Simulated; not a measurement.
## Liquid SiO1.8 at 3800 K (140 atoms): a reference run and its variants

Density of this cell: 2.10 g/cm³. The cell holds 140 atoms: 50 Si and 90 O. Cell: a = 13.095 Å, b = 13.095 Å, c = 13.095 Å, α = 90.0°, β = 90.0°, γ = 90.0°. 140 atoms (50 Si, 90 O) placed at random at 2.1 g/cm³, melted at 5000 K for 10 ps at fixed volume with the Tersoff Si-O potential (Munetoh et al., Comput. Mater. Sci. 39, 334 (2007)). Snapshot at the end of a hold of 5 ps at 3800 K and fixed volume.

Geometry: as in the input.

Reference run: Kohn-Sham DFT, PBE, PAW (set soft_2), plane waves, cutoff 420 eV, Γ point, fermi-dirac smearing of 0.025 eV.

```
r.m.s. force component                           : 2.598 eV/Å
pressure                                         : 0.07409 GPa
spacing of highest filled and lowest empty level : 0.0342 eV
SCF cycles                                       : 26
time                                             : 97 s on 4 threads of Arm Neoverse V1, shared host
```

Variants, in no order:
A. functional r2SCAN (500 eV)
B. support functions low
C. k-mesh 2×2×2

Q: Order the variants from the smallest to the largest r.m.s. change of the forces.

B, C, A.

| variant | Δ force, r.m.s. (meV/Å) | share of r.m.s. force (%) |
| --- | --- | --- |
| B. support functions low | 1.05 | 0.0405 |
| C. k-mesh 2×2×2 | 25.6 | 0.986 |
| A. functional r2SCAN (500 eV) | 235 | 9.03 |

[Logs are printed without paths, hosts, clocks, repeated set-up lines and the standing remarks that a program may print on its own settings, such as how far it seeks lower states.]

[Hosts, paths, dates, database ids (printed as entryN), source tags and the programs' standing remarks are cut or masked in the printed files.]
